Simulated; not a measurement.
## GaN (P6_3mc): Cl_N, q = +1

Wanted: the geometry of Cl_N at charge +1 in GaN (P6_3mc), and the states that it brings. We take a cell of 72 host atoms with 1 N taken out and 1 Cl put in.

Program: an electronic-structure code. Level of theory: plane-wave PAW DFT, r2SCAN; relaxation and single points of a defect supercell at fixed charge in a uniform background. Results are calculated unless marked as measured.

### Step 1. Set-up

The cell holds 72 atoms: 36 Ga, 35 N and 1 Cl. Its edges and angles: a = 9.550 Å, b = 9.550 Å, c = 10.368 Å, α = 90.0°, β = 90.0°, γ = 120.0°. It derives from GaN (space group P6_3mc). Nearest the centre at fractional (0.556, 0.444, 0.438): Cl35 at 0.00 Å, Ga26 at 1.95 Å, Ga58 at 1.95 Å, Ga34 at 1.95 Å, Ga33 at 1.95 Å, N28 at 3.18 Å, N32 at 3.18 Å, N60 at 3.18 Å. The cell carries charge +1.

Coordinates:

```xyz
72
Lattice="9.5498 0.0000 0.0000 -4.7749 8.2704 0.0000 0.0000 0.0000 10.3677" Properties=species:S:1:pos:R:3 pbc="T T T"
Ga    1.5916    0.9189    2.5873
Ga    0.0000    1.8379    5.1792
N     1.5916    0.9189    4.5405
N     0.0000    1.8379    1.9486
Ga    1.5916    0.9189    7.7711
Ga    0.0000    1.8379   10.3630
N     1.5916    0.9189    9.7243
N     0.0000    1.8379    7.1324
Ga    0.0000    3.6757    2.5873
Ga   -1.5916    4.5947    5.1792
N     0.0000    3.6757    4.5405
N    -1.5916    4.5947    1.9486
Ga    0.0000    3.6757    7.7711
Ga   -1.5916    4.5947   10.3630
N     0.0000    3.6757    9.7243
N    -1.5916    4.5947    7.1324
Ga   -1.5916    6.4325    2.5873
Ga   -3.1833    7.3515    5.1792
N    -1.5916    6.4325    4.5405
N    -3.1833    7.3515    1.9486
Ga   -1.5916    6.4325    7.7711
Ga   -3.1833    7.3515   10.3630
N    -1.5916    6.4325    9.7243
N    -3.1833    7.3515    7.1324
Ga    4.7749    0.9189    2.5873
Ga    3.1833    1.8379    5.1792
N     4.7749    0.9189    4.5405
N     3.1833    1.8379    1.9486
Ga    4.7749    0.9189    7.7711
Ga    3.1833    1.8379   10.3630
N     4.7749    0.9189    9.7243
N     3.1833    1.8379    7.1324
Ga    3.1833    3.6757    2.5873
Ga    1.5916    4.5947    5.1792
Cl    3.1833    3.6757    4.5405
N     1.5916    4.5947    1.9486
Ga    3.1833    3.6757    7.7711
Ga    1.5916    4.5947   10.3630
N     3.1833    3.6757    9.7243
N     1.5916    4.5947    7.1324
Ga    1.5916    6.4325    2.5873
Ga    0.0000    7.3515    5.1792
N     1.5916    6.4325    4.5405
N     0.0000    7.3515    1.9486
Ga    1.5916    6.4325    7.7711
Ga    0.0000    7.3515   10.3630
N     1.5916    6.4325    9.7243
N     0.0000    7.3515    7.1324
Ga    7.9582    0.9189    2.5873
Ga    6.3665    1.8379    5.1792
N     7.9582    0.9189    4.5405
N     6.3665    1.8379    1.9486
Ga    7.9582    0.9189    7.7711
Ga    6.3665    1.8379   10.3630
N     7.9582    0.9189    9.7243
N     6.3665    1.8379    7.1324
Ga    6.3665    3.6757    2.5873
Ga    4.7749    4.5947    5.1792
N     6.3665    3.6757    4.5405
N     4.7749    4.5947    1.9486
Ga    6.3665    3.6757    7.7711
Ga    4.7749    4.5947   10.3630
N     6.3665    3.6757    9.7243
N     4.7749    4.5947    7.1324
Ga    4.7749    6.4325    2.5873
Ga    3.1833    7.3515    5.1792
N     4.7749    6.4325    4.5405
N     3.1833    7.3515    1.9486
Ga    4.7749    6.4325    7.7711
Ga    3.1833    7.3515   10.3630
N     4.7749    6.4325    9.7243
N     3.1833    7.3515    7.1324
```

Screening for the image-charge correction: ε∞ = (5.83, 5.83, 6.02), ε0 = (10.10, 10.10, 11.19), computed on the host (DFPT, PBEsol, on the r2SCAN cell), and a cell off the functional's own equilibrium shifts the ionic part.

The cell's shortest repeat is 9.5 Å.

Spin is on, and the cell's moment is fixed at 1 μB.

### Step 2. Relaxation, r2SCAN

Random displacements of about 0.05 Å break the site symmetry at the start, so that the relaxation can reach a distorted minimum if there is one. Forces are taken at one point at (¼, ¼, ¼). The cell holds 1 electron fewer than the neutral one, with a uniform background that keeps it neutral on the whole. The electron count is odd, so at least one spin is unpaired; this run locks the moment at 1 μB.

Input file qp1_M1.relax/input.yaml:

```yaml
crystal:
  lattice:
    - [3.18327254, 0.0, 0.0]
    - [-1.59163627, 2.75679489, 0.0]
    - [0.0, 0.0, 5.18383161]
  atoms:
    - { symbol: Ga, position: [0.66666667, 0.33333333, 0.49910624] }
    - { symbol: Ga, position: [0.33333333, 0.66666667, 0.99910624] }
    - { symbol: "N", position: [0.66666667, 0.33333333, 0.87589376] }
    - { symbol: "N", position: [0.33333333, 0.66666667, 0.37589376] }
  supercell: [3, 3, 2]
  defects: [{ substitution: { at: 34, symbol: Cl } }]
total_charge: 1
basis:
  ecutwfc: 500
  xc_grid: 2
hamiltonian:
  xc: r2scan
  pseudopotentials: { kind: paw, paw: { folder: soft_1 } }
kpoints:
  mp_grid: { grid: [1, 1, 1], shift: [0.25, 0.25, 0.25] }
magnetization:
  spin_polarized: true
  initial_magnetization: 1
  spin_locking: { lock_magnetization: hard }
scf:
  occupations: { method: fixed }
  max_iter: 60
output:
  forces: true
  charged_corrections: { epsilon: [5.83, 5.83, 6.02], static_epsilon: [10.1, 10.1, 11.19] }
relax:
  f_tol: 0.02
  max_steps: 80
  random_displacement: { amplitude: 0.05, seed: 6348 }
checkpoint:
  write: "../qp1_M1.relax.run"
  compress: false
  write_wavefunctions: true
  write_every: 100000
```

Started as:

```
dft run input.yaml --threads 4 --pin off --max-ram 15073MiB --backend cpu --events-out ev --progress --plain --runs-dir out
```

Numbers of over 12 decimals in the logs are rounded to 6 here.

Output:

```text
[... repeated set-up lines and file paths are left out, and long positions are rounded to six places ...]
Warning: This run holds its total moment fixed (magnetization.spin_locking.lock_magnetization: hard) and mixes its density by anderson or broyden (scf.mixing.algorithm, typed or taken by auto). [...]
Engine: dft, x86_64-unknown-linux-gnu
Pseudopotentials: kind: paw
Pseudopotential: Ga, paw, valence charge 13, recommended cutoff 500 eV (meta_gga), soft_1/Ga.paw
Pseudopotential: N, paw, valence charge 5, recommended cutoff 500 eV (meta_gga), soft_1/N.paw
Pseudopotential: Cl, paw, valence charge 7, recommended cutoff 500 eV (meta_gga), soft_1/Cl.paw
Functional definition: r2SCAN
  parameter k0 = 0.174
  parameter k1 = 0.065
  parameter a1 = 4.9479
  exchange = r2scan_x(k0 = k0, k1 = k1, a1 = a1)
  correlation = r2scan_c
Crystal: 72 atoms, lattice volume = 818.845 Å³
Basis set: ecut = 500 eV, 20899 PW (Γ), exchange–correlation on 144×144×160 points (8 copies of the dense FFT grid, shifted against one another)
Bands: 397, of which v1, the nominal top of the filled ones, is band 325 counted from 1 (324 counted from 0)
Symmetry: 1 space group operations
k-points: 1
Non-local potential: Ga, projectors of the file, l = 0: 2, l = 1: 2, l = 2: 3, l = 3: 1
Non-local potential: N, projectors of the file, l = 0: 2, l = 1: 2, l = 2: 1
Non-local potential: Cl, projectors of the file, l = 0: 2, l = 1: 2, l = 2: 1
PAW form: soft (Blöchl's): semilocal exchange-correlation on the pseudo side does not see the compensation charge
PAW frozen core: Ga, regenerated for the run's functional (the file was generated under x = pbe(κ = 0.804, μ = 0.219515), c = pbe(β = 0.066725))
PAW frozen core: N, regenerated for the run's functional (the file was generated under x = pbe(κ = 0.804, μ = 0.219515), c = pbe(β = 0.066725))
PAW frozen core: Cl, regenerated for the run's functional (the file was generated under x = pbe(κ = 0.804, μ = 0.219515), c = pbe(β = 0.066725))
PAW one-centre angular grid: Ga, 590 points (default); XC on 160 Gauss nodes
PAW one-centre angular grid: N, 302 points (default); XC on 160 Gauss nodes
PAW one-centre angular grid: Cl, 302 points (default); XC on 160 Gauss nodes
Initial density: superposition of atomic densities (chi_scale 0.1, normalization cell, long waves kept (reshape's long-wave potential 0.13 eV rms))
Starting moments: Σ|m| = 1 μB on 72 of 72 sites
Initial wavefunctions: pseudopotential atomic-orbital guess
Functional: x = r2scan, c = r2scan; τ floored in thin density (d = 2e-4 eV/Å³)
SCF iter   1: F=—  HF=-151073.774040 eV  |F-HF|=—  |Δ(HF+E_count)|=         —  Δρ=6.20e-2 (↑6.02e-2 ↓6.20e-2)  dr2=1.13e2  dr2_τ=2.62e0  dr2_m=2.08e-2  M=1.000 μB ∫|m|=1.037 μB  β_m=1.20  ethr=3.10e-3  ⟨swp⟩=4.0  Hψ=2110  notcnv=0  defer=138
preconditioner: auto → Resta (q_TF=auto, 2.625 Å⁻¹)  ε∞=4.3  [insulator: Δε(μ)=0.746 eV  Ē_g=18.088 eV  n_scr=236 (ndim 8)  ℏωp=33.1 eV  f_vac=0.000  ε∞_Penn≈4.3]
spin=Collinear: Resta preconditioning applied to the charge; magnetization (m = ρ↑ − ρ↓) channel mixes plain (no charge-response kernel on spin).
SCF iter   2: F=—  HF=-151054.204630 eV  |F-HF|=—  |Δ(HF+E_count)|=    1.96e1  Δρ=3.86e-2 (↑3.86e-2 ↓3.82e-2)  dr2=4.13e1  dr2_τ=1.46e-1  dr2_m=8.55e-4  M=1.000 μB ∫|m|=1.093 μB  β_m=1.20  ethr=3.10e-3  ⟨swp⟩=3.0  Hψ=1526  notcnv=0  defer=134  κ⁻¹=1.0e0(r=1)
SCF iter   3: F=—  HF=-151048.884087 eV  |F-HF|=—  |Δ(HF+E_count)|=    5.32e0  Δρ=1.69e-2 (↑1.67e-2 ↓1.69e-2)  dr2=5.47e0  dr2_τ=3.50e-2  dr2_m=3.58e-3  M=1.000 μB ∫|m|=1.131 μB  β_m=1.20  ethr=3.10e-3  ⟨swp⟩=5.0  Hψ=1687  notcnv=0  defer=138  κ⁻¹=7.1e-2(r=2)
SCF iter   4: F=—  HF=-151048.655215 eV  |F-HF|=—  |Δ(HF+E_count)|=   2.29e-1  Δρ=1.08e-2 (↑1.08e-2 ↓9.77e-3)  dr2=2.14e0  dr2_τ=2.05e-2  dr2_m=1.66e-2  M=1.000 μB ∫|m|=1.157 μB  β_m=1.20  ethr=8.43e-4  ⟨swp⟩=3.5  Hψ=901  notcnv=0  defer=138  κ⁻¹=1.4e-2(r=3)
SCF iter   5: F=—  HF=-151048.533433 eV  |F-HF|=—  |Δ(HF+E_count)|=   1.22e-1  Δρ=5.55e-3 (↑5.37e-3 ↓5.55e-3)  dr2=7.89e-1  dr2_τ=4.73e-3  dr2_m=5.44e-3  M=1.000 μB ∫|m|=1.157 μB  β_m=1.20  ethr=3.30e-4  ⟨swp⟩=3.5  Hψ=1533  notcnv=0  defer=141  κ⁻¹=5.9e-3(r=4)
SCF iter   6: F=—  HF=-151048.541989 eV  |F-HF|=—  |Δ(HF+E_count)|=   8.56e-3  Δρ=2.38e-3 (↑2.38e-3 ↓2.11e-3)  dr2=1.65e-1  dr2_τ=6.85e-4  dr2_m=4.46e-3  M=1.000 μB ∫|m|=1.137 μB  β_m=1.20  ethr=1.22e-4  ⟨swp⟩=4.0  Hψ=1324  notcnv=0  defer=141  κ⁻¹=1.2e-3(r=5)
SCF iter   7: F=—  HF=-151048.564269 eV  |F-HF|=—  |Δ(HF+E_count)|=   2.23e-2  Δρ=1.74e-3 (↑1.74e-3 ↓1.60e-3)  dr2=9.19e-2  dr2_τ=3.57e-4  dr2_m=9.05e-4  M=1.000 μB ∫|m|=1.128 μB  β_m=1.20  ethr=2.55e-5  ⟨swp⟩=4.0  Hψ=1326  notcnv=0  defer=141  κ⁻¹=3.4e-4(r=6)
SCF iter   8: F=—  HF=-151048.578272 eV  |F-HF|=—  |Δ(HF+E_count)|=   1.40e-2  Δρ=1.01e-3 (↑1.01e-3 ↓1.01e-3)  dr2=3.20e-2  dr2_τ=1.53e-4  dr2_m=8.32e-4  M=1.000 μB ∫|m|=1.130 μB  β_m=1.20  ethr=1.42e-5  ⟨swp⟩=4.0  Hψ=1434  notcnv=0  defer=141  κ⁻¹=1.4e-4(r=7)
SCF iter   9: F=—  HF=-151048.584319 eV  |F-HF|=—  |Δ(HF+E_count)|=   6.05e-3  Δρ=8.95e-4 (↑8.95e-4 ↓6.80e-4)  dr2=2.15e-2  dr2_τ=8.28e-5  dr2_m=6.00e-4  M=1.000 μB ∫|m|=1.128 μB  β_m=1.20  ethr=4.92e-6  ⟨swp⟩=4.0  Hψ=1539  notcnv=0  defer=141  κ⁻¹=5.1e-5(r=8)
SCF iter  10: F=—  HF=-151048.584398 eV  |F-HF|=—  |Δ(HF+E_count)|=   7.90e-5  Δρ=7.00e-4 (↑7.00e-4 ↓6.24e-4)  dr2=1.21e-2  dr2_τ=3.59e-5  dr2_m=7.92e-5  M=1.000 μB ∫|m|=1.127 μB  β_m=1.20  ethr=3.32e-6  ⟨swp⟩=3.5  Hψ=1537  notcnv=0  defer=141  κ⁻¹=2.8e-5(r=8)
SCF iter  11: F=—  HF=-151048.585131 eV  |F-HF|=—  |Δ(HF+E_count)|=   7.33e-4  Δρ=3.91e-4 (↑3.91e-4 ↓3.04e-4)  dr2=4.05e-3  dr2_τ=3.16e-5  dr2_m=2.87e-4  M=1.000 μB ∫|m|=1.129 μB  β_m=1.20  ethr=1.86e-6  ⟨swp⟩=4.0  Hψ=1540  notcnv=0  defer=141  κ⁻¹=9.3e-5(r=8)
SCF iter  12: F=—  HF=-151048.586015 eV  |F-HF|=—  |Δ(HF+E_count)|=   8.84e-4  Δρ=2.02e-4 (↑2.02e-4 ↓1.41e-4)  dr2=1.07e-3  dr2_τ=1.04e-5  dr2_m=9.64e-5  M=1.000 μB ∫|m|=1.128 μB  β_m=1.20  ethr=6.25e-7  ⟨swp⟩=3.0  Hψ=1664  notcnv=0  defer=141  κ⁻¹=2.8e-4(r=8)
SCF iter  13: F=—  HF=-151048.586481 eV  |F-HF|=—  |Δ(HF+E_count)|=   4.67e-4  Δρ=1.66e-4 (↑1.66e-4 ↓6.79e-5)  dr2=3.90e-4  dr2_τ=3.83e-6  dr2_m=4.89e-5  M=1.000 μB ∫|m|=1.127 μB  β_m=1.20  ethr=1.64e-7  ⟨swp⟩=3.5  Hψ=1541  notcnv=0  defer=141  κ⁻¹=2.0e-4(r=8)
SCF iter  14: F=—  HF=-151048.586583 eV  |F-HF|=—  |Δ(HF+E_count)|=   1.02e-4  Δρ=1.52e-4 (↑1.52e-4 ↓5.93e-5)  dr2=3.55e-4  dr2_τ=2.76e-6  dr2_m=3.49e-5  M=1.000 μB ∫|m|=1.127 μB  β_m=1.20  ethr=6.02e-8  ⟨swp⟩=2.5  Hψ=1414  notcnv=0  defer=141  κ⁻¹=7.5e-5(r=8)
[...]
SCF iter   2: F=—  HF=-151057.529408 eV  |F-HF|=—  |Δ(HF+E_count)|=   3.97e-4  Δρ=1.53e-4 (↑1.53e-4 ↓1.50e-4)  dr2=2.59e-4  dr2_τ=5.17e-7  dr2_m=1.44e-7  M=1.000 μB ∫|m|=1.119 μB  β_m=1.20  ethr=9.16e-8  ⟨swp⟩=2.0  Hψ=1487  notcnv=0  defer=141  κ⁻¹=1.0e0(r=1)
SCF iter   3: F=—  HF=-151057.529375 eV  |F-HF|=—  |Δ(HF+E_count)|=   3.32e-5  Δρ=8.01e-5 (↑7.72e-5 ↓8.01e-5)  dr2=7.20e-5  dr2_τ=2.53e-7  dr2_m=7.49e-8  M=1.000 μB ∫|m|=1.119 μB  β_m=1.20  ethr=3.99e-8  ⟨swp⟩=2.0  Hψ=962  notcnv=0  defer=136  κ⁻¹=1.2e-1(r=2)
SCF iter   4: F=—  HF=-151057.529901 eV  |F-HF|=—  |Δ(HF+E_count)|=   5.26e-4  Δρ=1.43e-5 (↑1.39e-5 ↓1.43e-5)  dr2=5.69e-6  dr2_τ=2.76e-8  dr2_m=3.22e-8  M=1.000 μB ∫|m|=1.119 μB  β_m=1.20  ethr=1.11e-8  ⟨swp⟩=2.0  Hψ=1299  notcnv=0  defer=136  κ⁻¹=2.7e-3(r=3)
SCF iter   5: F=—  HF=-151057.529904 eV  |F-HF|=—  |Δ(HF+E_count)|=   2.92e-6  Δρ=9.14e-6 (↑9.14e-6 ↓8.57e-6)  dr2=2.26e-6  dr2_τ=9.38e-9  dr2_m=1.60e-8  M=1.000 μB ∫|m|=1.119 μB  β_m=1.20  ethr=8.77e-10  ⟨swp⟩=2.0  Hψ=1086  notcnv=0  defer=136  κ⁻¹=1.5e-3(r=4)
SCF iter   6: F=—  HF=-151057.529905 eV  |F-HF|=—  |Δ(HF+E_count)|=   1.27e-6  Δρ=4.28e-6 (↑4.19e-6 ↓4.28e-6)  dr2=5.38e-7  dr2_τ=2.61e-9  dr2_m=7.64e-9  M=1.000 μB ∫|m|=1.119 μB  β_m=1.20  ethr=3.48e-10  ⟨swp⟩=2.0  Hψ=1301  notcnv=0  defer=136  κ⁻¹=4.0e-4(r=5)
SCF iter   7: F=—  HF=-151057.529905 eV  |F-HF|=—  |Δ(HF+E_count)|=   9.11e-9  Δρ=1.73e-6 (↑1.73e-6 ↓1.64e-6)  dr2=8.05e-8  dr2_τ=4.23e-10  dr2_m=1.80e-9  M=1.000 μB ∫|m|=1.119 μB  β_m=1.20  ethr=1.54e-11  ⟨swp⟩=2.0  Hψ=2359  notcnv=0  κ⁻¹=1.3e-4(r=6)
SCF iter   8: F=-151057.529905 eV  HF=-151057.529905 eV  |F-HF|=3.91e-8  |Δ(HF+E_count)|=   8.12e-9  Δρ=7.52e-7 (↑7.52e-7 ↓7.40e-7)  dr2=1.53e-8  dr2_τ=7.79e-11  dr2_m=1.34e-10  M=1.000 μB ∫|m|=1.119 μB  ethr=1.24e-11  ⟨swp⟩=3.0  Hψ=2092  notcnv=0
SCF 11 converged in 8 iterations: F = -151057.529905 eV  dr2 = 1.53e-8
relax step  11: F+E_penalty+E_count = -151057.52990530 eV  Δ(F+E_penalty+E_count) = -2.356e-4 eV  max|allowed force component| = 1.178e-2 eV/Å  Δτ_max = 0.0027 Å  (8 SCF iters, accepted)
NSCF: frozen V_eff on 1 k-points
the band table was solved once a step of the walk had ended and its energy, with any forces and stress, was formed, with the checks that follow a solve (3019 applications of the Hamiltonian). They found nothing against the state; [...]
iter 1 solved again at ethr=2.37e-12 eV; its pass at ethr=3.10e-3 eV (dr2=1.54e-8 eV) is discarded
SCF iter   1: F=—  HF=-151057.529905 eV  |F-HF|=—  |Δ(HF+E_count)|=         —  Δρ=7.52e-7 (↑7.52e-7 ↓7.40e-7)  dr2=1.53e-8  dr2_τ=7.78e-11  dr2_m=1.33e-10  M=1.000 μB ∫|m|=1.119 μB  β_m=1.20  ethr=2.37e-12  ⟨swp⟩=2.0  Hψ=2808  notcnv=0
SCF iter   2: F=-151057.529905 eV  HF=-151057.529905 eV  |F-HF|=2.21e-8  |Δ(HF+E_count)|=   2.22e-8  Δρ=5.82e-7 (↑5.61e-7 ↓5.82e-7)  dr2=8.61e-9  dr2_τ=3.98e-11  dr2_m=1.01e-11  M=1.000 μB ∫|m|=1.119 μB  ethr=2.36e-12  ⟨swp⟩=2.0  Hψ=1451  notcnv=0
SCF 12 converged in 2 iterations: F = -151057.529905 eV  dr2 = 8.61e-9
NSCF: frozen V_eff on 1 k-points
the band table was solved once a step of the walk had ended and its energy, with any forces and stress, was formed, with the checks that follow a solve (2255 applications of the Hamiltonian). They found nothing against the state; [...]
SCF converged after 2 iterations
Stability not checked: this state was not tested for a lower state beside it, because the mixer in use, unlike msr1, does not test its closes by its own steps (another_mixer; see scf.mixing.algorithm and scf.lower_state_search)
Magnetization: 1.0000 μB (325.0000 up, 324.0000 down)
Absolute magnetization: 1.0867 μB (∫|ρ↑−ρ↓|, with the PAW one-centre terms)
Spin contamination: 0.0005 ħ² per cell (⟨S²⟩ above its minimum at these occupations)
Per-site moments (μB) at R_I (Å): [(0.00185212, 0.798149), (0.00260773, 0.798406), (0.016925, 0.777001), [... 69 left out ...]
Free energy (F): -151057.529905 eV
Harris-Foulkes:  -151057.529905 eV  (|F-HF|=2.21e-8)
Internal energy: -151057.529905 eV  (E = F + TS)
E sigma→0 (E₀):  -151057.529905 eV
Fermi energy:    13.325718 (↑ 13.325718, ↓ 9.302439) eV
--- Per-component energies (eV) ---
  E_band       = -466.015905
  E_kinetic    = 8689.356715
  E_local      = -51229.889553  (includes V_loc(G=0)·N_el)
  E_nonlocal   = -1916.556542
  E_hartree    = 32520.120027
  E_xc         = -4216.387320
  E_vxc        = -5085.948866  (∫ρ·V_xc dr)
  E_paw        = -77618.657999  (= ΣΔE_a)
  E_vpaw       = -16239.368739  (= ΣTr[D̂ρ^β])
  E_aug_tail   = 0.000968  (compensation charges beyond the density's cutoff)
  E_vtau       = 276.150374  (kinetic-family band-sum trace: ∫τ·v_τ [+ j·A + Jᵃ·Aᵃ] dr)
  E_ewald      = -57260.834675
  E_core_change = -24.681527  (= ΣΔE_core)
  E_smearing   = -0.000000  (= −TS)
  E_closure    = 0.000000  (closes the sum)
  E_deformation_potential = 18.227849  (in the stress; not in F)
  Σ components = -151057.529905   (vs F -151057.529905, Δ=0.00e0)
--- Forces (eV/Å), atoms counted from 1 ---
  atom   1  Ga    -0.00075303     0.00099794     0.00000275
  atom   2  Ga    -0.00133750     0.00029036     0.00055141
  [... 23 atoms left out ...]
  atom  26  Ga     0.00018986     0.00210791    -0.00155774
  [... 1 atom left out ...]
  atom  28  N      0.00003056    -0.00374899     0.00165090
  [... 3 atoms left out ...]
  atom  32  N     -0.00022140    -0.00370967    -0.00019068
  atom  33  Ga     0.00051899    -0.00041181    -0.01174905
  atom  34  Ga     0.00456339    -0.00226898    -0.00279457
  atom  35  Cl    -0.00115011     0.00084742     0.00102102
  atom  36  N     -0.00562810     0.00327494     0.00338030
  [... 21 atoms left out ...]
  atom  58  Ga    -0.00124458    -0.00331949    -0.00229781
  [... 1 atom left out ...]
  atom  60  N      0.00462096     0.00223168     0.00301230
  [... 3 atoms left out ...]
  atom  64  N      0.00335179     0.00214248    -0.00136598
  [... 8 atoms left out ...]
  max |Σ_I F_I| component: 4.06e-3 eV/Å
--- Charged-cell corrections in eV (Makov–Payne, q = +1.000 e, ε = [10.100, 10.100, 11.190]) ---
  F (periodic)     = -151057.529905  (uncorrected; the corrections below are reported, never added to it)
  E_corr1          = +0.209877  (monopole, q²α_M/2ε̄L, of the cell on which ε is isotropic)
  F Makov-Payne    = -151057.320028  (F + E_corr1; no measured alignment; for a localised charge, not one spread in a band: unchecked)
  no potential alignment in this run, which stands beside a crystal: run the host's input off dft write-host-input, and read the two finished runs by dft place-levels (neither reads a slab, a wire or a sheet, whose cell leaves a vacuum)
--- Band table (eV) ---
  k-point 0 ↑: bands = ["-8.6848", "-7.0674", "-6.9063", "-6.8788", [... 389 left out ...] "18.7178", "18.7985", "18.9449", "19.0269"]
  k-point 0 ↓: bands = ["-8.6788", "-7.0416", "-6.8811", "-6.8529", [... 389 left out ...] "18.7600", "18.8380", "18.9772", "19.0617"]
--- Relaxed structure (11 steps of the walk, 9 accepted, 0 SCFs on fresh bases) ---
  F+E_penalty+E_count = -151057.52990530 eV   max|allowed force component| = 1.178e-2 eV/Å
  atoms:
    - { symbol: Ga, position: [0.221031, 0.110192, 0.247950] }
    - { symbol: Ga, position: [0.109057, 0.221229, 0.501537] }
    [... 23 atoms left out ...]
    - { symbol: Ga, position: [0.422001, 0.178464, 0.513797] }
    [... 1 atom left out ...]
    - { symbol: N, position: [0.442080, 0.217606, 0.184099] }
    [... 3 atoms left out ...]
    - { symbol: N, position: [0.442957, 0.219733, 0.693200] }
    - { symbol: Ga, position: [0.555730, 0.444196, 0.203214] }
    - { symbol: Ga, position: [0.421520, 0.577901, 0.513939] }
    - { symbol: Cl, position: [0.555883, 0.444493, 0.434943] }
    - { symbol: N, position: [0.442449, 0.557530, 0.184023] }
    [... 21 atoms left out ...]
    - { symbol: Ga, position: [0.822214, 0.578043, 0.513839] }
    [... 1 atom left out ...]
    - { symbol: N, position: [0.782365, 0.557865, 0.183953] }
    [... 3 atoms left out ...]
    - { symbol: N, position: [0.779922, 0.556601, 0.693063] }
    [... 8 atoms left out ...]
```

Elapsed: 7.3 min, on 4 threads of Intel Xeon 6975P-C (Granite Rapids), shared host; peak memory 5 GiB.

The steps of the relaxation:

| step | energy less that of the first step (eV) | largest force component (eV/Å) |
| --- | --- | --- |
| 1 | 0.0000 | 10.6205 |
| 2 | -6.2467 | 4.7067 |
| 3 | -8.7042 | 1.0331 |
| 4 | -8.9405 | 0.1162 |
| 5 | -8.9420 | 0.1036 |
| 6 | -8.9428 | 0.0505 |
| 7 | -8.9429 | 0.0329 |
| 8 | -8.9429 | 0.0235 |
| 9 | -8.9429 | 0.0327 |
| 10 | -8.9429 | 0.0232 |
| 11 | -8.9432 | 0.0118 |

Relaxation steps 8, 10 were tried and not accepted.

The atoms that moved most (Å, from the sites as typed, ahead of the random displacement, the mean shift of all atoms taken out):

| atom | dx | dy | dz | length |
| --- | --- | --- | --- | --- |
| Ga33 | 0.004 | -0.002 | -0.483 | 0.484 |
| Ga34 | -0.325 | 0.185 | 0.146 | 0.401 |
| Ga58 | 0.318 | 0.187 | 0.145 | 0.396 |
| Ga26 | -0.004 | -0.361 | 0.145 | 0.389 |
| Ga62 | 0.040 | 0.025 | -0.060 | 0.076 |
| Ga38 | -0.041 | 0.024 | -0.060 | 0.076 |
| Ga30 | -0.002 | -0.046 | -0.058 | 0.074 |
| N60 | 0.034 | 0.020 | -0.044 | 0.059 |

The largest force component ends at 0.0118 eV/Å, within the tolerance of 0.02 eV/Å. The energy fell by 8.94 eV, counted from the randomly displaced start.

Neighbours of Cl35 at the end:

| atom | distance (Å) |
| --- | --- |
| Ga26 | 2.347 |
| Ga58 | 2.350 |
| Ga34 | 2.361 |
| Ga33 | 2.402 |
| N59 | 3.201 |
| N27 | 3.201 |
| N67 | 3.203 |
| N43 | 3.205 |
| N36 | 3.206 |
| N60 | 3.206 |
| N3 | 3.206 |
| N28 | 3.207 |
| N11 | 3.207 |
| N64 | 3.255 |
| N40 | 3.259 |
| N32 | 3.260 |

(Continued in part 2 of 2.)

[Logs are printed without paths, hosts, clocks, repeated set-up lines and the standing remarks that a program may print on its own settings, such as how far it seeks lower states.]

[Hosts, paths, dates, database ids (printed as entryN), source tags and the programs' standing remarks are cut or masked in the printed files.]

[A defect's name tells the site on which it was built; relaxed atoms can leave that site.]

[For some hosts the program warned that the k-mesh of the response run may be too coarse for force constants and the static dielectric constant; such warnings are not shown here.]
